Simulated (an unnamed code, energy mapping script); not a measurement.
# FeI2: exchange couplings from total energies, part 2 of 3

Aim: the exchange couplings of FeI2 from the energies of a few collinear orders, and the ordering temperature that they give.

PBE with U = 4.5 eV on Fe d, ortho-atomic projectors; plane waves, U on orthogonalised atomic orbitals unless named otherwise, collinear spin, no spin–orbit coupling.

So far. Step 4 (Run 1 (parallel; cell A, 6 atoms)): The run ends ferromagnetic.

The database entry behind the starting cell has ideal inner coordinates that were not refined, so it need not match the best structure at ambient conditions.

## (5) Run 2 (compensated +−; cell A, 6 atoms)

This order reverses 4 of the 6 neighbours at 4.04 Å, 2 of the 2 neighbours at 6.75 Å and 4 of the 6 neighbours at 7.00 Å, counted for an average magnetic atom.

input.yaml

```yaml
crystal:
  lattice:
    - [-4.04, 0.0, 0.0]
    - [0.0, 6.997485262, 0.0]
    - [2.02, -3.498742631, -6.75]
  atoms:
    - { symbol: Fe, position: [0.0, 0.0, 0.0], spin: 4.0 }
    - { symbol: Fe, position: [0.5, 0.5, 0.0], spin: -4.0 }
    - { symbol: I, position: [0.875, 0.208333334, 0.75] }
    - { symbol: I, position: [0.375, 0.708333333, 0.75] }
    - { symbol: I, position: [0.125, 0.791666666, 0.25] }
    - { symbol: I, position: [0.625, 0.291666667, 0.25] }
magnetization:
  spin_polarized: true
kpoints:
  mp_grid: { grid: [7, 4, 7] }
hamiltonian:
  xc: pbe
  hubbard:
    sites:
      - { species: Fe, l: d, u_eff: 4.5 }
      - { site: 0, l: d, u_eff: 4.5, starting_ns: [{ spin: up, occupation_matrix: fe1_major }, { spin: down, occupation_matrix: fe1_minor }] }
      - { site: 1, l: d, u_eff: 4.5, starting_ns: [{ spin: up, occupation_matrix: fe1_minor }, { spin: down, occupation_matrix: fe1_major }] }
    projectors: ortho-atomic
    occupation_matrices:
      fe1_major:
        matrix:
          - [0.999, 0.0, 0.0, 0.0, 0.0]
          - [0.0, 0.998, 0.0, 0.0, 0.0]
          - [0.0, 0.0, 0.998, 0.0, 0.0]
          - [0.0, 0.0, 0.0, 0.998, 0.0]
          - [0.0, 0.0, 0.0, 0.0, 0.998]
      fe1_minor:
        matrix:
          - [0.023, -0.007, -0.004, -0.002, -0.004]
          - [-0.007, 0.188, -0.132, 0.181, -0.06]
          - [-0.004, -0.132, 0.341, -0.269, 0.181]
          - [-0.002, 0.181, -0.269, 0.569, -0.304]
          - [-0.004, -0.06, 0.181, -0.304, 0.219]
scf:
  occupations: { method: fermi_dirac, width: 0.05 }
output:
  eigenvalues: true
  write_density: true
  write_potential: true
  elf: true
  volumetric_format: npy
```

The run is started by

```
$ dft run input.yaml --threads 4 --pin off --max-ram 8192MiB --backend cpu --events-out ev --progress --plain --runs-dir out
```

Numbers of over 12 decimals in the logs are rounded to 6 here.

Output:

```text
[...]
Crystal: 6 atoms, lattice volume = 190.821 Å³
Basis set: ecut = 420 eV, 3759 PW (Γ)
Bands: 65, of which v1, the nominal top of the filled ones, is band 50 counted from 1 (49 counted from 0)
Symmetry: 2 space group operations
k-points: 99 of 196
[...]
Starting moments: Σ|m| = 8 μB on 2 of 6 sites
[...]
WARN: the translation (0.5, 0.5, 0) carries every atom to within crystal.symmetry.tolerance of an atom of its element with the starting moment reversed, but both spin channels are solved: site 2 translated lies 1.00e-9 (fractional; 7.00e-9 Å) from site 3 (counted from 0 in this solve's list of atoms, which can differ from the deck's where the deck declares a space group, asks for a supercell or sets defects), and one [...]
SCF iter   1: F=—  HF=-39015.153118 eV  |F-HF|=—  |Δ(HF+E_count)|=         —  Δρ=1.16e-1 (↑1.16e-1 ↓1.16e-1)  dr2=9.51e1  dr2_m=8.92e0  M=0.000 μB ∫|m|=4.255 μB  β_m=0.30  ethr=3.10e-3  ⟨swp⟩=6.9  Hψ=51155  notcnv=0  defer=321
[...]
SCF iter  35: F=—  HF=-39011.024640 eV  |F-HF|=—  |Δ(HF+E_count)|=   1.22e-5  Δρ=2.67e-5 (↑2.67e-5 ↓2.67e-5)  dr2=6.26e-7  dr2_m=6.22e-7  M=0.000 μB ∫|m|=7.744 μB  ethr=4.14e-11  ⟨swp⟩=5.1  Hψ=61806  notcnv=0
[...]
iteration 35: the SCF's residuals had fallen too slowly under its mixing. It goes on by minimising its free energy, and can end on another state than longer mixing would; under `scf.algorithm: density_mixing` no SCF does so, but by `scf.convergence.dm_fallback`
SCF iter  36: F=—  HF=-39011.024649 eV  |F-HF|=—  |Δ(HF+E_count)|=   9.07e-6  Δρ=1.03e-5 (↑1.03e-5 ↓1.03e-5)  dr2=2.24e-7  dr2_m=8.33e-8  M=-0.000 μB ∫|m|=7.744 μB  ethr=4.14e-11  ⟨swp⟩=4.6  Hψ=84427  notcnv=0
[...]
SCF iter  40: F=-39011.024691 eV  HF=-39011.024691 eV  |F-HF|=6.08e-9  |Δ(HF+E_count)|=  1.46e-11  Δρ=1.37e-6 (↑1.37e-6 ↓1.31e-6)  dr2=5.91e-9  dr2_m=6.07e-10  M=0.000 μB ∫|m|=7.739 μB  ethr=5.89e-12  ⟨swp⟩=1.4  Hψ=47898  notcnv=0
SCF 1 converged in 40 iterations: F = -39011.024691 eV  dr2 = 5.91e-9
[...]
WARN: this state was not checked for a lower one beside it: the run's test of it (scf.lower_state_search) could not run behind this SCF: the input's occupations specify this state, and scf.lower_state_search is neither standard nor full (specified_state)
SCF converged after 40 iterations
Stability not told: the SCF's own minimisation came to no verdict on its close; the lowest value that the minimisation read is 8.4e-3 (residual 5.5e-4): no lower mode is shown, and none is ruled out
Magnetization: 0.0000 μB (50.0000 up, 50.0000 down)
Absolute magnetization: 7.7383 μB (∫|ρ↑−ρ↓|, with the PAW one-centre terms)
[...]
Per-site moments (μB) at R_I (Å): [(3.652772, 1.187555), (-3.652769, 1.187555), (-0.018801, 1.187555), (0.018800, 1.187555), (-0.018801, 1.187555), (0.018800, 1.187555)]
Free energy (F): -39011.024691 eV
[...]
Internal energy: -39011.024691 eV  (E = F + TS)
E sigma→0 (E₀):  -39011.024691 eV
Fermi energy:    7.924070 eV
[...]
--- Specified on-site occupations, and those of the state reported ---
  electrons in the specified blocks: 12.6620 specified, 12.6674 found
[...]
--- Band table (eV; the first three rows and the last of 198) ---
  k-point 0 ↑: bands = [... 46 lower, 6.6298, 6.6433, 6.6647, 6.6693, 9.1529, 9.2952, 9.4617, 9.9894, ... 11 higher]
  k-point 1 ↑: bands = [... 46 lower, 6.5801, 6.6106, 6.7045, 6.7188, 9.1687, 9.2884, 9.4769, 9.9881, ... 11 higher]
  k-point 2 ↑: bands = [... 46 lower, 6.5218, 6.5633, 6.7188, 6.8024, 9.1926, 9.2809, 9.4745, 10.0912, ... 11 higher]
  k-point 98 ↓: bands = [... 46 lower, 5.6596, 5.7127, 6.2099, 6.5547, 9.0624, 9.3862, 9.5429, 10.0848, ... 11 higher]
Occupation matrices written to <dir>
```

It took 6.5 min on 4 threads of Arm Neoverse V2, shared host; peak memory 5.6 GiB; 26 min of CPU time.

Spin moment in the sphere by atom:

| atom | spin moment in the sphere (μB) |
| --- | --- |
| Fe1 | 3.65 |
| Fe2 | -3.65 |
| I3 | -0.02 |
| I4 | 0.02 |
| I5 | -0.02 |
| I6 | 0.02 |

The run ends antiferromagnetic, 1.56 meV a magnetic atom below the parallel order of its cell.

Spin density in the ab plane at fractional z = 0.000, with atoms of Fe within 0.2 Å of it.

Ten even steps from '0' (-7.7 e/Å³) to '9' (7.5 e/Å³), each cell a mean:
```
87555555555557
55555555555555
55555555555555
55555555555555
55555555555555
55555555555555
55555555555555
55555555555555
55555544455555
55554444445555
55554432345555
55554410245555
55554421344555
55554444444555
55555444445555
55555555555555
55555555555555
55555555555555
55555555555555
55555555555555
55555555555555
55555555555555
76555555555556
97555555555568
```
Columns run along a (4.0 Å), rows up along b (7.0 Å). Atoms in or near the plane, at fractional coordinates: Fe at (0.00, 0.00), Fe at (0.50, 0.50).

ELF in the ab plane at fractional z = 0.000, with atoms of Fe within 0.2 Å of it. It is the smooth field of the valence electrons, not physical close to the nuclei.

Ten even steps from '_' (0.08) to '@' (0.86), each cell a mean:
```
%%##--..____________..::++##
**==..____..........__..::==
::::______..::::::..______..
________....::::::..________
..________..::::::..________
....________......________..
::....______....________..::
::::..__________________..::
::::..______....________..::
......____..====::..____....
________..--####++--....____
________::++@@@@%%++..______
______..--++%%@@##--________
......__..::==++==..____....
::::..______..::::______..::
::::..__________________..::
::::..__________________..::
....________......______....
..________..::::....______..
__________..::::::..________
..______....::::::..______..
==::______..........____::==
%%**--..______________..==##
@@%%++::______________::**%%
```
Columns run along a (4.0 Å), rows up along b (7.0 Å). Atoms in or near the plane, at fractional coordinates: Fe at (0.00, 0.00), Fe at (0.50, 0.50).

## (6) Parallel start in cell B (6 atoms)

A new cell needs its own zero of energy.

This run holds the same structure in another cell (b 6.997 → 4.040 Å, c 7.867 → 13.500 Å, α 116.4 → 90.0°, β 104.9 → 90.0°, γ 90.0 → 120.0°).

input.yaml

```yaml
crystal:
  lattice:
    - [4.04, 0.0, 0.0]
    - [-2.02, 3.498742631, 0.0]
    - [0.0, 0.0, 13.5]
  atoms:
    - { symbol: Fe, position: [0.0, 0.0, 0.0], spin: 4.0 }
    - { symbol: Fe, position: [0.0, 0.0, 0.5], spin: 4.0 }
    - { symbol: I, position: [0.333333333, 0.666666667, 0.125] }
    - { symbol: I, position: [0.333333333, 0.666666667, 0.625] }
    - { symbol: I, position: [0.666666667, 0.333333333, 0.375] }
    - { symbol: I, position: [0.666666667, 0.333333333, 0.875] }
magnetization:
  spin_polarized: true
kpoints:
  mp_grid: { grid: [7, 7, 2] }
hamiltonian:
  xc: pbe
  hubbard:
    sites:
      - { species: Fe, l: d, u_eff: 4.5 }
      - { site: 0, l: d, u_eff: 4.5, starting_ns: [{ spin: up, occupation_matrix: fe1_major }, { spin: down, occupation_matrix: fe1_minor }] }
      - { site: 1, l: d, u_eff: 4.5, starting_ns: [{ spin: up, occupation_matrix: fe1_major }, { spin: down, occupation_matrix: fe1_minor }] }
    projectors: ortho-atomic
    occupation_matrices:
      fe1_major:
        matrix:
          - [0.999, 0.0, 0.0, 0.0, 0.0]
          - [0.0, 0.998, 0.0, 0.0, 0.0]
          - [0.0, 0.0, 0.998, 0.0, 0.0]
          - [0.0, 0.0, 0.0, 0.998, 0.0]
          - [0.0, 0.0, 0.0, 0.0, 0.998]
      fe1_minor:
        matrix:
          - [0.023, -0.007, -0.004, -0.002, -0.004]
          - [-0.007, 0.188, -0.132, 0.181, -0.06]
          - [-0.004, -0.132, 0.341, -0.269, 0.181]
          - [-0.002, 0.181, -0.269, 0.569, -0.304]
          - [-0.004, -0.06, 0.181, -0.304, 0.219]
scf:
  occupations: { method: fermi_dirac, width: 0.05 }
output:
  eigenvalues: true
```

Output:

```text
[...]
Crystal: 6 atoms, lattice volume = 190.821 Å³
Basis set: ecut = 420 eV, 3765 PW (Γ)
Bands: 65, of which v1, the nominal top of the filled ones, is band 50 counted from 1 (49 counted from 0)
Symmetry: 4 space group operations
k-points: 50 of 98
[...]
Starting moments: Σ|m| = 8 μB on 2 of 6 sites
[...]
k-point 0 ↑: bands = [... 46 lower, 6.4730, 6.5263, 6.5796, 6.6214, 6.8287, 6.8770, 6.9952, 7.0459, ... 11 higher]
  k-point 1 ↑: bands = [... 46 lower, 6.4944, 6.4944, 6.5311, 6.5311, 6.9258, 6.9258, 6.9751, 6.9751, ... 11 higher]
  k-point 2 ↑: bands = [... 46 lower, 5.8684, 6.0688, 6.2176, 6.2183, 6.2814, 6.6650, 6.8606, 6.9398, ... 11 higher]
  k-point 49 ↓: bands = [... 46 lower, 8.9826, 9.0127, 9.2041, 9.2538, 9.6149, 9.6594, 10.2330, 10.4899, ... 11 higher]
Occupation matrices written to <dir>
[key lines of the parts left out:]
SCF converged after 11 iterations
Magnetization: 8.0000 μB (54.0000 up, 46.0000 down)
Free energy (F): -39011.020918 eV
Fermi energy:    7.886858 eV
```

It took 17 s on 4 threads; peak memory 1.3 GiB.

The run ends ferromagnetic. For each magnetic atom its energy differs from the parallel run of the first cell by 0.33 meV, an error that one common reference would have brought in.

## (7) Run 4 (compensated +−; cell B, 6 atoms)

This order reverses 0 of the 6 neighbours at 4.04 Å, 2 of the 2 neighbours at 6.75 Å and 0 of the 6 neighbours at 7.00 Å, counted for an average magnetic atom.

input.yaml, as its differences from that of step 6:

```diff
@@ -7,3 +7,3 @@
     - { symbol: Fe, position: [0.0, 0.0, 0.0], spin: 4.0 }
-    - { symbol: Fe, position: [0.0, 0.0, 0.5], spin: 4.0 }
+    - { symbol: Fe, position: [0.0, 0.0, 0.5], spin: -4.0 }
     - { symbol: I, position: [0.333333333, 0.666666667, 0.125] }
@@ -22,3 +22,3 @@
       - { site: 0, l: d, u_eff: 4.5, starting_ns: [{ spin: up, occupation_matrix: fe1_major }, { spin: down, occupation_matrix: fe1_minor }] }
-      - { site: 1, l: d, u_eff: 4.5, starting_ns: [{ spin: up, occupation_matrix: fe1_major }, { spin: down, occupation_matrix: fe1_minor }] }
+      - { site: 1, l: d, u_eff: 4.5, starting_ns: [{ spin: up, occupation_matrix: fe1_minor }, { spin: down, occupation_matrix: fe1_major }] }
     projectors: ortho-atomic
```

Output:

```text
[...]
Crystal: 6 atoms, lattice volume = 190.821 Å³
Basis set: ecut = 420 eV, 3765 PW (Γ)
Bands: 65, of which v1, the nominal top of the filled ones, is band 50 counted from 1 (49 counted from 0)
Symmetry: 2 space group operations
k-points: 50 of 98
[...]
Starting moments: Σ|m| = 8 μB on 2 of 6 sites
[...]
k-point 0 ↑: bands = [... 46 lower, 6.6421, 6.6824, 6.9151, 6.9658, 8.9346, 9.3436, 9.3843, 10.4045, ... 11 higher]
  k-point 1 ↑: bands = [... 46 lower, 6.5860, 6.6245, 6.9309, 6.9804, 8.9358, 9.3485, 9.3833, 10.4941, ... 11 higher]
  k-point 2 ↑: bands = [... 46 lower, 6.2741, 6.4052, 6.5988, 6.9087, 9.0737, 9.2420, 9.4162, 10.4123, ... 11 higher]
  k-point 49 ↓: bands = [... 46 lower, 5.6139, 5.6359, 6.2648, 6.4358, 9.0037, 9.2269, 9.6405, 10.3292, ... 11 higher]
Occupation matrices written to <dir>
[key lines of the parts left out:]
SCF converged after 12 iterations
Magnetization: 0.0000 μB (50.0000 up, 50.0000 down)
Free energy (F): -39011.026563 eV
Fermi energy:    7.872598 eV
```

Wall time 9.4 s (4 threads); peak memory 1.2 GiB.

The run ends antiferromagnetic, 2.82 meV a magnetic atom below the parallel order of its cell.

## (8) Order 5: parallel, cell C of 9 atoms

A new cell needs its own zero of energy.

input.yaml

```yaml
crystal:
  lattice:
    - [-4.04, 0.0, 0.0]
    - [0.0, 0.0, -6.75]
    - [2.02, -10.496227893, 0.0]
  atoms:
    - { symbol: Fe, position: [0.333333333, 0.0, 0.666666667], spin: 4.0 }
    - { symbol: Fe, position: [0.666666667, 0.0, 0.333333333], spin: 4.0 }
    - { symbol: Fe, position: [0.0, 0.0, 0.0], spin: 4.0 }
    - { symbol: I, position: [0.222222223, 0.75, 0.444444444] }
    - { symbol: I, position: [0.555555556, 0.75, 0.111111111] }
    - { symbol: I, position: [0.888888889, 0.75, 0.777777778] }
    - { symbol: I, position: [0.777777777, 0.25, 0.555555556] }
    - { symbol: I, position: [0.111111111, 0.25, 0.222222222] }
    - { symbol: I, position: [0.444444444, 0.25, 0.888888889] }
magnetization:
  spin_polarized: true
kpoints:
  mp_grid: { grid: [7, 4, 7] }
hamiltonian:
  xc: pbe
  hubbard:
    sites:
      - { species: Fe, l: d, u_eff: 4.5 }
      - { site: 0, l: d, u_eff: 4.5, starting_ns: [{ spin: up, occupation_matrix: fe1_major }, { spin: down, occupation_matrix: fe1_minor }] }
      - { site: 1, l: d, u_eff: 4.5, starting_ns: [{ spin: up, occupation_matrix: fe1_major }, { spin: down, occupation_matrix: fe1_minor }] }
      - { site: 2, l: d, u_eff: 4.5, starting_ns: [{ spin: up, occupation_matrix: fe1_major }, { spin: down, occupation_matrix: fe1_minor }] }
    projectors: ortho-atomic
    occupation_matrices:
      fe1_major:
        matrix:
          - [0.999, 0.0, 0.0, 0.0, 0.0]
          - [0.0, 0.998, 0.0, 0.0, 0.0]
          - [0.0, 0.0, 0.998, 0.0, 0.0]
          - [0.0, 0.0, 0.0, 0.998, 0.0]
          - [0.0, 0.0, 0.0, 0.0, 0.998]
      fe1_minor:
        matrix:
          - [0.023, -0.007, -0.004, -0.002, -0.004]
          - [-0.007, 0.188, -0.132, 0.181, -0.06]
          - [-0.004, -0.132, 0.341, -0.269, 0.181]
          - [-0.002, 0.181, -0.269, 0.569, -0.304]
          - [-0.004, -0.06, 0.181, -0.304, 0.219]
scf:
  occupations: { method: fermi_dirac, width: 0.05 }
output:
  eigenvalues: true
```

Output:

```text
[...]
Crystal: 9 atoms, lattice volume = 286.232 Å³
Basis set: ecut = 420 eV, 5623 PW (Γ)
Bands: 98, of which v1, the nominal top of the filled ones, is band 75 counted from 1 (74 counted from 0)
Symmetry: 6 space group operations
k-points: 99 of 196
[...]
Starting moments: Σ|m| = 12 μB on 3 of 9 sites
[...]
k-point 0 ↑: bands = [... 71 lower, 5.4568, 6.4216, 6.4216, 6.5261, 6.5794, 6.6213, 6.8286, 6.8358, ... 19 higher]
  k-point 1 ↑: bands = [... 71 lower, 5.6237, 6.2796, 6.4064, 6.5036, 6.5331, 6.5574, 6.7962, 6.8045, ... 19 higher]
  k-point 2 ↑: bands = [... 71 lower, 5.8133, 6.0155, 6.1368, 6.3620, 6.4191, 6.6048, 6.7049, 6.7815, ... 19 higher]
  k-point 98 ↓: bands = [... 71 lower, 9.2242, 9.2363, 9.2740, 9.4437, 9.5737, 9.6250, 9.6527, 10.1599, ... 19 higher]
Occupation matrices written to <dir>
[key lines of the parts left out:]
SCF converged after 12 iterations
Magnetization: 12.0000 μB (81.0000 up, 69.0000 down)
Free energy (F): -58516.532436 eV
Fermi energy:    7.886538 eV
```

It took 94 s on 4 threads; peak memory 4 GiB; 6.2 min of CPU time.

The run ends ferromagnetic. For each magnetic atom its energy differs from the parallel run of the first cell by -0.02 meV, an error that one common reference would have brought in.

## (9) Order 6: uncompensated ++−, cell C of 9 atoms

This order reverses 2.67 of the 6 neighbours at 4.04 Å, 0 of the 2 neighbours at 6.75 Å and 4 of the 6 neighbours at 7.00 Å, counted for an average magnetic atom.

input.yaml, as its differences from that of step 8:

```diff
@@ -8,3 +8,3 @@
     - { symbol: Fe, position: [0.666666667, 0.0, 0.333333333], spin: 4.0 }
-    - { symbol: Fe, position: [0.0, 0.0, 0.0], spin: 4.0 }
+    - { symbol: Fe, position: [0.0, 0.0, 0.0], spin: -4.0 }
     - { symbol: I, position: [0.222222223, 0.75, 0.444444444] }
@@ -26,3 +26,3 @@
       - { site: 1, l: d, u_eff: 4.5, starting_ns: [{ spin: up, occupation_matrix: fe1_major }, { spin: down, occupation_matrix: fe1_minor }] }
-      - { site: 2, l: d, u_eff: 4.5, starting_ns: [{ spin: up, occupation_matrix: fe1_major }, { spin: down, occupation_matrix: fe1_minor }] }
+      - { site: 2, l: d, u_eff: 4.5, starting_ns: [{ spin: up, occupation_matrix: fe1_minor }, { spin: down, occupation_matrix: fe1_major }] }
     projectors: ortho-atomic
```

Output:

```text
[...]
Crystal: 9 atoms, lattice volume = 286.232 Å³
Basis set: ecut = 420 eV, 5623 PW (Γ)
Bands: 98, of which v1, the nominal top of the filled ones, is band 75 counted from 1 (74 counted from 0)
Symmetry: 2 space group operations
k-points: 99 of 196
[...]
Starting moments: Σ|m| = 12 μB on 3 of 9 sites
[...]
k-point 0 ↑: bands = [... 71 lower, 6.5616, 6.6118, 6.6522, 6.7358, 6.8269, 6.8484, 9.1987, 9.2997, ... 19 higher]
  k-point 1 ↑: bands = [... 71 lower, 6.4646, 6.5390, 6.5896, 6.7244, 6.8294, 6.8819, 9.1958, 9.2959, ... 19 higher]
  k-point 2 ↑: bands = [... 71 lower, 6.3755, 6.4352, 6.5005, 6.6919, 6.8338, 6.9286, 9.1834, 9.2893, ... 19 higher]
  k-point 98 ↓: bands = [... 71 lower, 6.2515, 6.3768, 9.0034, 9.2154, 9.2571, 9.3728, 9.5333, 9.6339, ... 19 higher]
Occupation matrices written to <dir>
[key lines of the parts left out:]
SCF converged after 35 iterations
Magnetization: 4.0000 μB (77.0000 up, 73.0000 down)
Free energy (F): -58516.541556 eV
Fermi energy:    7.913814 eV
```

Run time: 5.6 min. Hardware: 4 threads; peak memory 4 GiB.

The run ends ferrimagnetic, 3.04 meV a magnetic atom below the parallel order of its cell.

(Part 2 of 3 ends here.)

[Logs and program files are shortened in this print: banners, set-up blocks, solver, clock and traceback lines can be left out without a mark of their own.]

[Logs are printed without paths, hosts, clocks, repeated set-up lines and the standing remarks that a program may print on its own settings, such as how far it seeks lower states.]

[Hosts, paths, dates, database ids (printed as entryN), source tags and the programs' standing remarks are cut or masked in the printed files.]

[Where a cell is said to come from a database of computed structures, the database is the Materials Project.]
